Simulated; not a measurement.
## RbCl (Pm-3m): heat capacity C_V against temperature, fitted and tested on a withheld row

System: RbCl (Pm-3m), 1 Rb and 1 Cl in the cell. Cell as run: a = 3.785, b = 3.785, c = 3.785 Å, angles 90.0, 90.0, 90.0°, 2 atoms. From the study “RbCl (Pm-3m): phonons and vibrational spectra”.

Method: DFT LDA, scalar-relativistic, plane waves, PAW; PAW set soft_1. Settings shared by all rows: cutoff 420 eV, 8×8×8 k-mesh, 4×4×4 q-mesh, fixed occupations, PAW set soft 1. Without the field, the optical modes at Γ form one degenerate level at 120 cm⁻¹. With the macroscopic field of the longitudinal modes the top of the zone-centre spectrum lies at 183 cm⁻¹, against 120 cm⁻¹ without it. These are harmonic frequencies at zero temperature: anharmonic shifts, linewidths and thermal expansion are left out.

Harmonic thermodynamic functions per atom, from the density of states. Interpolated from a 4×4×4 q mesh.

Computed values, one withheld:

```
temperature (K)  heat capacity C_V (J/mol-atom/K)
              0                              0.00
             50                             13.04
            100                             20.60
            200                             23.72
            300                             24.38
            400                             24.62
            500                                 ?
            600                             24.80
            700                             24.84
            800                             24.86
            900                             24.88
           1000                             24.89
```

**Question.** Choose a law, fit it, and give the withheld heat capacity C_V (temperature = 500 K).

**Law.** At high temperature the harmonic heat capacity approaches 3R as C_V = 3R (1 − Θ²/20T² + b/T⁴), a parabola in 1/T², with Θ the second-moment Debye temperature. Only rows above 0.85 × 3R are used. In symbols, C_V = c0 + c1 w + c2 w², w = 10⁴/T², with heat capacity C_V in J/mol-atom/K.

**Fit.** Least squares on 8 rows gives c0 = 24.9434, c1 = -5.2256 and c2 = 1.3295.

```
temperature (K)         w  computed     fit  computed − fit
            200      0.25     23.72  23.720           0.000
            300   0.11111     24.38  24.379           0.001
            400    0.0625     24.62  24.622          -0.002
            600  0.027778     24.80  24.799           0.001
            700  0.020408     24.84  24.837           0.003
            800  0.015625     24.86  24.862          -0.002
            900  0.012346     24.88  24.879           0.001
           1000      0.01     24.89  24.891          -0.001
```

The intercept, 24.94, stands against 3R = 24.94 J/(mol K). From the linear term, Θ = √(−20 × 10⁴ c1 / c0) = 205 K.

**Prediction.** At temperature = 500 K, w = 0.04, so the law predicts 24.737 J/mol-atom/K. The computed value is 24.74 J/mol-atom/K, within one unit of its last digit of the prediction. The row lies between fitted rows, so this is an interpolation. The miss is of the size of the rounding of the printed values.

Cost of the run (DFPT phonons, LDA, RbCl, 2 atoms, k-mesh 8×8×8, cutoff 420 eV, q-mesh 4×4×4): 79 s of wall time on 4 threads of Arm Neoverse V1, shared host.

[Logs are printed without paths, hosts, clocks, repeated set-up lines and the standing remarks that a program may print on its own settings, such as how far it seeks lower states.]

[Hosts, paths, dates, database ids (printed as entryN), source tags and the programs' standing remarks are cut or masked in the printed files.]
